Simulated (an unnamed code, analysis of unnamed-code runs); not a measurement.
# NaCl (Fm-3m): H_Cl, q = −1, part 2 of 2

How does the lattice of NaCl (Fm-3m) respond to H_Cl at charge −1, and which states lie at the filling edge? The model is a cell of 64 host atoms with 1 Cl taken out and 1 H put in.

unnamed code; plane-wave PAW DFT, PBE; relaxation and single points of a defect supercell at fixed charge in a uniform background.

So far: Starting point; Geometry, PBE.

## 3. Single point

Level of this step: plane-wave PAW DFT, PBE; single point of a charged defect supercell on the structure relaxed with PBE (unnamed code).

This run also reports how far each state near the gap is spread, and the spin density at the nuclei.

File qm1_M1.point/input.yaml:

```yaml
crystal:
  checkpoint: "../qm1_M1.relax_smeared.run"
  host: checkpoint
total_charge: -1
basis:
  ecutwfc: 420
  xc_grid: 2
hamiltonian:
  xc: pbe
kpoints:
  mp_grid: { grid: [1, 1, 1] }
magnetization:
  spin_polarized: true
  initial_magnetization: 1
  spin_locking: { lock_magnetization: hard }
scf:
  occupations: { method: fermi_dirac, width: 0.01 }
  max_iter: 60
output:
  forces: true
  eigenvalues: true
  charged_corrections:
    epsilon: 2.48
    static_epsilon: 6.54
    defect_position: [0.25, 0.5, 0.5]
  eigenstates: { localisation: true }
  populations: true
  efg: {}
  band_densities: [{ bands: [v1, v1] }, { bands: [c1, c1] }]
  write_density: true
  write_potential: true
  volumetric_format: npy
  elf: true
checkpoint:
  read: "../qm1_M1.relax_smeared.run"
  write: "../qm1_M1.point.run"
  compress: false
  write_wavefunctions: false
  write_every: 100000
```

Command:

```bash
> dft run input.yaml --threads 4 --pin off --max-ram 14131MiB --backend cpu --events-out ev --progress --plain --runs-dir out
```

Numbers of over 12 decimals in the logs are rounded to 6 here.

The log of the run:

```text
[...]
crystal.checkpoint: the structure is that of <dir>, a `relax` run, at its step 4: its result, under pbe at a charge of -1 e; 64 atoms read, 0 with a starting moment; crystal.structure_sha256 for this input is
[...]
Crystal: 64 atoms, lattice volume = 1476.225 Å³
Basis set: ecut = 420 eV, 28887 PW (Γ), exchange–correlation on 160×160×160 points (8 copies of the dense FFT grid, shifted against one another)
Bands: 318, of which v1, the nominal top of the filled ones, is band 254 counted from 1 (253 counted from 0)
Symmetry: 1 space group operations
[...]
k-points: 1
[...]
Starting moments: Σ|m| = 1 μB on 64 of 64 sites; this step starts from the density that it was given
[...]
SCF iter   1: F=—  HF=-81152.684837 eV  |F-HF|=—  |Δ(HF+E_count)|=         —  Δρ=5.62e-7 (↑5.61e-7 ↓5.62e-7)  dr2=2.46e-8  dr2_m=6.33e-12  M=1.000 μB ∫|m|=1.030 μB  β_m=0.30  ethr=1.53e-11  ⟨swp⟩=5.5  Hψ=1594  notcnv=0
[...]
SCF iter   2: F=-81152.684837 eV  HF=-81152.684837 eV  |F-HF|=1.38e-8  |Δ(HF+E_count)|=   8.96e-9  Δρ=4.25e-7 (↑4.25e-7 ↓4.25e-7)  dr2=1.54e-8  dr2_m=3.79e-12  M=1.000 μB ∫|m|=1.030 μB  ethr=4.85e-12  ⟨swp⟩=6.5  Hψ=2676  notcnv=0
SCF 1 converged in 2 iterations: F = -81152.684837 eV  dr2 = 1.54e-8
[...]
SCF converged after 2 iterations
Magnetization: 1.0000 μB (254.0000 up, 253.0000 down)
Absolute magnetization: 1.0310 μB (∫|ρ↑−ρ↓|, with the PAW one-centre terms)
[...]
Per-site moments (μB) at R_I (Å): [(0.00783105, 1.173467), (0.0073827, 1.173367), (0.00667133, 1.165697), [... 61 left out ...]
Free energy (F): -81152.684837 eV
[...]
Internal energy: -81152.684837 eV  (E = F + TS)
E sigma→0 (E₀):  -81152.684837 eV
Fermi energy:    5.824819 (↑ 6.545865, ↓ 3.954630) eV
[...]
--- Forces (eV/Å), atoms counted from 1 ---
  atom   1  Na    -0.00010607     0.00021703    -0.00007869
  atom   2  Na    -0.00003351    -0.00012325     0.00002134
  [... 5 atoms left out ...]
  atom   8  Cl     0.00007481    -0.00099309    -0.00089322
  [... 3 atoms left out ...]
  atom  12  Na    -0.00006427     0.00293705    -0.00010922
  [... 1 atom left out ...]
  atom  14  Cl    -0.00099948    -0.00090054     0.00023476
  [... 4 atoms left out ...]
  atom  19  Na     0.00020695    -0.00016561     0.00213679
  [... 1 atom left out ...]
  atom  21  Cl    -0.00074596     0.00002966    -0.00072874
  [... 3 atoms left out ...]
  atom  25  Na     0.00230111    -0.00007220     0.00001321
  [... 1 atom left out ...]
  atom  27  Na     0.00007468    -0.00019715    -0.00216018
  atom  28  Na     0.00009503    -0.00172989     0.00013756
  [... 2 atoms left out ...]
  atom  31  H     -0.00012800    -0.00009187    -0.00006486
  [... 25 atoms left out ...]
  atom  57  Na    -0.00238034     0.00003023     0.00009600
  [... 7 atoms left out ...]
  max |Σ_I F_I| component: 3.99e-4 eV/Å
--- PAW observables at the nuclei: V_zz in 10²¹ V/m², potentials from the cell's mean, atoms counted from 1 ---
  [... 14 lines on atoms farther from the defect left out ...]
  atom   8  Cl V_zz =    +0.578618   η = 0.5355   by run symmetry: allowed
            electrostatic potential = -1772.303051 V   contact ρ = 24093.695246 e/Å³   contact ρ_s (e/Å³): all electrons +0.627712, valence +0.620812
  [... 6 lines on atoms farther from the defect left out ...]
  atom  12  Na V_zz =    +0.329848   η = 0.0018   by run symmetry: allowed
[...]
atom  14  Cl V_zz =    +0.578957   η = 0.5361   by run symmetry: allowed
[...]
atom  19  Na V_zz =    +0.322746   η = 0.0005   by run symmetry: allowed
[...]
atom  21  Cl V_zz =    +0.580171   η = 0.5445   by run symmetry: allowed
[...]
atom  25  Na V_zz =    +0.322746   η = 0.0009   by run symmetry: allowed
[...]
atom  27  Na V_zz =    +0.321047   η = 0.0007   by run symmetry: allowed
[...]
atom  28  Na V_zz =    +0.314323   η = 0.0008   by run symmetry: allowed
[...]
atom  31  H  V_zz =    +0.000131   η = 0.1995   by run symmetry: allowed
[...]
atom  57  Na V_zz =    +0.321469   η = 0.0005   by run symmetry: allowed
[...]
--- Charged-cell corrections in eV (Makov–Payne, q = -1.000 e, ε = 2.480 of the electrons, 6.540 with the ions) ---
[...]
E_corr1          = +0.723421  (monopole, q²α_M/2εL)
  F Makov-Payne    = n/a  (the rows are of the electrons' constant alone; dft place-levels tells what screens the charge)
[...]
--- Band table (eV) ---
[...]
--- Löwdin populations: 64 sites ---
  site symbol       q [e]    m [muB]
     0     Na      8.3253     0.0278
     1     Na      8.3240     0.0267
  [... 5 atoms left out ...]
     7     Cl      7.6726     0.0055
  [... 3 atoms left out ...]
    11     Na      8.3265     0.0102
  [... 1 atom left out ...]
    13     Cl      7.6726     0.0055
  [... 4 atoms left out ...]
    18     Na      8.3267     0.0101
  [... 1 atom left out ...]
    20     Cl      7.6726     0.0055
  [... 3 atoms left out ...]
    24     Na      8.3267     0.0101
  [... 1 atom left out ...]
    26     Na      8.3267     0.0101
    27     Na      8.3269     0.0100
  [... 2 atoms left out ...]
    30      H      1.5775     0.0315
  [... 25 atoms left out ...]
    56     Na      8.3267     0.0101
  [... 7 atoms left out ...]
  spilling = 0.002338 (of n_electrons = 507.000000)
--- Band densities, each state counted as filled ---
  window                                       electrons  max residual (eV)  cut levels
  bands: [v1, v1]                    1.000000 + 1.000000             1.5e-5           0
  bands: [c1, c1]                    1.000000 + 1.000000             2.7e-5           2
```

Run time: 21 s. Hardware: 4 threads of Arm Neoverse V2, shared host; peak memory 2.5 GiB.

From eigenstates.tsv, first k-point; energies on the run's zero. The participation number counts the atoms that a state is spread over, of 64; bands count from 0.

```
spin  band  energy (eV)  occupation  participation  largest share on  share
down   247        0.550        1.00           11.8              Cl23   0.19
down   248        0.550        1.00           12.3              Cl23   0.19
down   249        0.759        1.00           28.9              Cl63   0.09
down   250        0.759        1.00           28.9              Cl15   0.09
down   251        0.759        1.00           29.0              Cl23   0.09
down   252        2.063        1.00            1.7               H31   0.76
down   253        5.846        0.00           61.1               Na1   0.02
down   254        7.319        0.00           27.1               H31   0.10
down   255        7.319        0.00           28.1               H31   0.10
down   256        7.319        0.00           26.7               H31   0.10
down   257        7.676        0.00           35.4              Na51   0.06
  up   248        0.544        1.00           12.2              Cl23   0.19
  up   249        0.754        1.00           28.9              Cl63   0.09
  up   250        0.754        1.00           28.9              Cl15   0.09
  up   251        0.754        1.00           28.9              Cl23   0.09
  up   252        2.017        1.00            1.7               H31   0.76
  up   253        5.804        1.00           61.1               Na1   0.02
  up   254        7.299        0.00           27.9               H31   0.09
  up   255        7.299        0.00           28.9               H31   0.09
  up   256        7.299        0.00           27.6               H31   0.09
  up   257        7.642        0.00           35.5              Na51   0.06
  up   258        7.642        0.00           35.5              Na17   0.06
```

Under PBE at the zone centre alone, the highest filled state is spin up, spread over 61 of 64 atoms, and the lowest empty one, 0.04 eV above it, is spin down, spread over 61 of 64 atoms.

Valence electrons by atom (Löwdin), nearest atoms first, with the excess over far atoms of the same element, which can also hold differences between inequivalent host sites (the log counts sites from 0):

```
atom  distance from the centre (Å)  electrons  excess
 H31                          0.01      1.578       -
Na19                          2.72      8.327   0.003
Na25                          2.72      8.327   0.003
Na12                          2.72      8.326   0.002
Na28                          2.72      8.327   0.003
Na27                          2.72      8.327   0.003
Na57                          2.72      8.327   0.003
 Cl8                          3.98      7.673   0.000
```

The atoms' spheres hold 0.32 of the 1 μB, none over 0.03 μB.

Contact couplings A = (2/3) μ0 ge μB gN μN ρs / (2S h), for each element's most abundant magnetic isotope:

```csv
atom,isotope,distance from the centre (Å),contact spin density (e/Å³),A (MHz)
Cl39,35Cl,9.85,0.863,56.1
Cl40,35Cl,6.96,0.797,51.8
Cl6,35Cl,6.96,0.797,51.8
Cl38,35Cl,6.97,0.797,51.8
Cl48,35Cl,6.97,0.797,51.8
Cl5,35Cl,6.96,0.797,51.8
Cl37,35Cl,6.96,0.797,51.8
Cl13,35Cl,6.97,0.797,51.8
Cl45,35Cl,6.97,0.797,51.8
Cl22,35Cl,6.97,0.797,51.8
```

Spin density in the ac plane at fractional y = 0.500, through the centre, with atoms of Na and Cl and H within 0.45 Å of it.

Values in units of 1e-2 e/Å³, 13 rows by 16 columns, each cell a mean:
```
0.1 0.1 0.0 0.1 0.1 0.0 0.1 0.1 0.1 0.1 0.0 0.1 0.1 0.0 0.1 0.1
0.0 0.1 0.1 0.0 0.0 0.1 0.1 0.0 0.0 0.1 0.1 0.0 0.0 0.1 0.1 0.0
0.1 0.0 0.1 0.1 0.1 0.1 0.0 0.1 0.2 0.0 0.1 0.1 0.1 0.1 0.0 0.2
0.0 0.0 0.0 0.0 0.0 0.0 0.0 0.0 0.1 0.0 0.1 0.1 0.1 0.1 0.0 0.1
0.0 0.0 0.0 0.0 0.0 0.0 0.0 0.0 0.0 0.1 0.1 0.1 0.1 0.1 0.1 0.0
0.0 0.0 0.0 0.2 0.4 0.0 0.0 0.0 0.0 0.1 0.0 0.0 0.1 0.0 0.1 0.1
0.0 0.0 0.0 1.0 1.6 0.1 0.0 0.0 0.1 0.1 0.0 0.1 0.2 0.0 0.1 0.1
0.0 0.0 0.0 0.1 0.1 0.0 0.0 0.0 0.1 0.1 0.0 0.0 0.0 0.0 0.1 0.1
0.0 0.0 0.0 0.0 0.0 0.0 0.0 0.0 0.0 0.0 0.1 0.1 0.1 0.1 0.1 0.0
0.1 0.0 0.0 0.0 0.1 0.0 0.0 0.1 0.2 0.0 0.1 0.1 0.1 0.1 0.0 0.2
0.1 0.0 0.1 0.1 0.1 0.1 0.0 0.0 0.1 0.0 0.1 0.1 0.1 0.1 0.0 0.1
0.1 0.1 0.1 0.0 0.0 0.1 0.1 0.1 0.0 0.1 0.1 0.0 0.0 0.1 0.1 0.1
0.1 0.1 0.0 0.1 0.1 0.0 0.1 0.1 0.1 0.1 0.0 0.1 0.1 0.0 0.1 0.1
```
Columns run along a (11.4 Å), rows up along c (11.4 Å). Atoms in or near the plane, at fractional coordinates: Na at (0.00, 0.00), Na at (0.25, 0.26), Cl at (0.00, 0.25), Cl at (0.25, 0.00), Na at (0.01, 0.50), Na at (0.25, 0.74), Cl at (0.00, 0.75), H at (0.25, 0.50), Na at (0.50, 0.00), Na at (0.75, 0.25), Cl at (0.50, 0.25), Cl at (0.75, 0.00), Na at (0.49, 0.50), Na at (0.75, 0.75) and more.

ELF of down spins in the ac plane at fractional y = 0.500, through the centre, with atoms of Na and Cl and H within 0.45 Å of it. It is the smooth field of the valence electrons, not physical close to the nuclei.

Values in units of 1e-1, 13 rows by 16 columns, each cell a mean:
```
 4.2  1.0  6.0  8.2  7.9  7.5  1.2  3.7  4.2  0.9  6.1  8.2  7.9  7.6  1.3  3.5
 3.7  2.0  1.4  4.1  4.4  2.2  1.3  3.5  3.7  1.8  1.4  3.9  4.1  2.2  1.2  3.4
 7.9  7.6  1.3  2.8  3.5  0.8  6.1  8.2  8.0  7.3  1.1  3.4  4.0  0.8  5.7  8.3
 6.8  8.1  1.6  4.8  4.9  1.6  6.7  7.6  7.0  7.9  1.4  4.6  4.8  1.4  6.4  7.9
 6.3  4.4  0.7  1.2  1.6  0.5  3.1  6.0  6.3  3.7  0.7  2.0  2.3  0.9  2.5  6.0
 3.1  0.8  4.0  9.3  9.5  6.4  0.5  2.7  2.6  0.4  5.1  8.2  8.3  6.7  1.0  1.8
 4.7  2.7  5.6 10.0 10.0  8.2  1.2  5.1  5.2  1.1  7.1  7.5  6.5  8.2  1.8  4.5
 2.1  0.6  2.8  7.4  7.6  4.7  0.4  1.8  1.8  0.4  3.9  7.6  7.8  5.4  0.8  1.3
 7.9  5.9  0.8  1.8  2.4  0.5  4.4  7.7  7.9  5.3  0.7  1.5  2.0  0.4  3.7  7.6
 6.3  8.2  1.7  5.0  4.9  1.7  6.9  7.4  6.6  8.0  1.5  5.0  4.9  1.6  6.6  7.7
 8.3  6.7  1.0  1.7  2.3  0.5  5.2  8.2  8.3  6.4  0.8  2.3  2.9  0.5  4.8  8.1
 2.3  0.9  2.4  5.9  6.3  3.6  0.7  2.0  2.2  0.9  2.5  5.8  6.0  3.7  0.7  1.9
 4.7  1.4  6.5  7.8  7.0  7.9  1.5  4.6  4.8  1.3  6.6  7.8  7.0  8.0  1.5  4.4
```
Columns run along a (11.4 Å), rows up along c (11.4 Å). Atoms in or near the plane, at fractional coordinates: Na at (0.00, 0.00), Na at (0.25, 0.26), Cl at (0.00, 0.25), Cl at (0.25, 0.00), Na at (0.01, 0.50), Na at (0.25, 0.74), Cl at (0.00, 0.75), H at (0.25, 0.50), Na at (0.50, 0.00), Na at (0.75, 0.25), Cl at (0.50, 0.25), Cl at (0.75, 0.00), Na at (0.49, 0.50), Na at (0.75, 0.75) and more.

ELF in the ac plane at fractional y = 0.500, through the centre, with atoms of Na and Cl and H within 0.45 Å of it. It is the smooth field of the valence electrons, not physical close to the nuclei.

Ten even steps from '_' (0.15 × 1e-1) to '@' (9.98 × 1e-1), each cell a mean:
```
==++::__==%%%%##**%%%%##::__==++==++..__++%%%%##**%%%%##::__--++
::..____--**%%%%%%%%##++..____::::..____--**%%%%%%%%##++..____::
....______::++****++==..____........______::==++**++==..____....
####**--________________..==**######++::________________..==**##
%%%%%%**::__..--==::____==##%%%%%%%%%%**..__..====--____--##%%%%
==##%%##::__==++==++::__++%%%%++==##%%##::__++==--++--__==%%%%**
++##%%##::__==++--++::__++%%%%****%%%%##::__==++==++::__==%%%%##
%%%%%%**..__..====--____--##%%%%%%%%##++..____::::..____--**%%%%
**++==::________________..--++++**++==..____..........____::==++
__________--**######++..________________..==**######**--________
++==::__..%%@@@@@@@@@@++____--====--____==##%%%%%%%%%%**::__..==
--====__..@@@@@@@@@@@@**__::++--==++..__++%%%%++==##%%##--__--++
==++==__..@@@@@@@@@@@@**__..++++++++____++%%%%##**%%%%##--__::++
::::____..**@@@@@@@@%%--____..::::..____--**%%%%%%%%##++..____..
::....____..::------::____....::::::..____::==++++++--..____..::
####**==..______..______::++########**::________________..==**##
%%%%%%##::__--++++++..__==##%%%%%%%%%%**..__::==++==..__==##%%%%
--##%%##::__++==--++::__++%%%%++==##%%##::__++==--++--__==%%%%**
**%%%%##::__--++++++..__++%%%%##**%%%%##::__==++++++::__==%%%%##
%%%%##++..____....______--**%%%%%%%%##==..____::::..____::**%%%%
++++--..____..::::::..____::==++++++--..____..........____::==++
________..==**##%%##**--________________..==**######**--________
++--..__==##%%%%%%%%%%**::__::====--____==##%%%%%%%%%%**::__..==
--++--__++%%%%**==##%%##::__++==--++::__++%%%%++==##%%##::__====
```
Columns run along a (11.4 Å), rows up along c (11.4 Å). Atoms in or near the plane, at fractional coordinates: Na at (0.00, 0.00), Na at (0.25, 0.26), Cl at (0.00, 0.25), Cl at (0.25, 0.00), Na at (0.01, 0.50), Na at (0.25, 0.74), Cl at (0.00, 0.75), H at (0.25, 0.50), Na at (0.50, 0.00), Na at (0.75, 0.25), Cl at (0.50, 0.25), Cl at (0.75, 0.00), Na at (0.49, 0.50), Na at (0.75, 0.75) and more.

From the caveats of place-levels on the PBE run of this state at the zone centre alone, each cut to its opening words:

- charge −1 (1 μB): it parts from the run at its places by a charge that spreads by about 4.3 Å along one vector (2 Å or more is wide), by its potential at epsilon 2.48, taken for [...]
- charge −1 (1 μB): its only k-point is the zone centre, where a defect's energies can be off by tenths of an eV or more
- charge −1 (1 μB): a band-filling correction moves a carrier to the host's band edge, which changes its energy by -0.209 eV
- charge −1 (1 μB): its alignment with the host at atomic sites is doubtful: the mean over the far sites moves by -0.0559 eV from their farther parts to their nearer, more than [...]
- charge −1 (1 μB): flagged: stability check not made

## 4. Summary of results

| Property | Result |
| --- | --- |
| charge | −1 |
| total moment | 1.00 μB, locked in the input |
| energy gained in the first finished relaxation of this state as set up | 0.23 eV, from the randomly displaced start |
| largest displacement from the ideal sites | 0.13 Å |
| neighbours of H31 | Na 2.72, Na 2.72, Na 2.72, Na 2.72, Na 2.72, Na 2.73 Å |
| move of H31 off its site | 0.00 Å |
| highest filled state at the first k-point | spin up, spread over 61 of 64 atoms |
| lowest empty state at the first k-point | 0.04 eV above it, spin down, spread over 61 of 64 atoms |

In words: At charge −1 the cell relaxes by 0.23 eV from its start (a figure that depends in part on that start) in its first finished relaxation; after the last one (PBE) atoms stand up to 0.13 Å from the ideal sites; at the first k-point the highest filled state is spread over 61 of 64 atoms and the lowest empty one lies 0.04 eV above it. place-levels (PBE) holds charge −1 at 1 μB, and puts (0/−1) at 5.04 eV (with band filling) above the valence top, with a gap of 5.00 eV. The energy fell by 0.228 eV from the randomly displaced start; against the sites as typed, Na28 ends farthest off, by 0.13 Å, once the mean shift is taken out. Against a neutral run at the same places, place-levels reads the difference in charge as wide (4.31 Å where it is widest against the cell, wide from 1.97 Å); the carrier so read can be that of either run. Under PBE at the zone centre alone, the place-levels run that reads this state adds a band-filling term of -0.21 eV, which it does where it finds carriers beyond a band edge of the host. Under PBE the spin or a carrier reads as spread out; as far as it is, those hyperfine couplings shrink as the cell grows and aren't those of a centre alone. What this leaves open: sampling at the zone centre alone can move energies of charged and open-shell states by tenths of an eV or more in cells of this size; PBE makes the gap too small and tends to spread out bound carriers.

[Logs are printed without paths, hosts, clocks, repeated set-up lines and the standing remarks that a program may print on its own settings, such as how far it seeks lower states.]

[Hosts, paths, dates, database ids (printed as entryN), source tags and the programs' standing remarks are cut or masked in the printed files.]

[A defect's name tells the site on which it was built; relaxed atoms can leave that site.]

[For some hosts the program warned that the k-mesh of the response run may be too coarse for force constants and the static dielectric constant; such warnings are not shown here.]
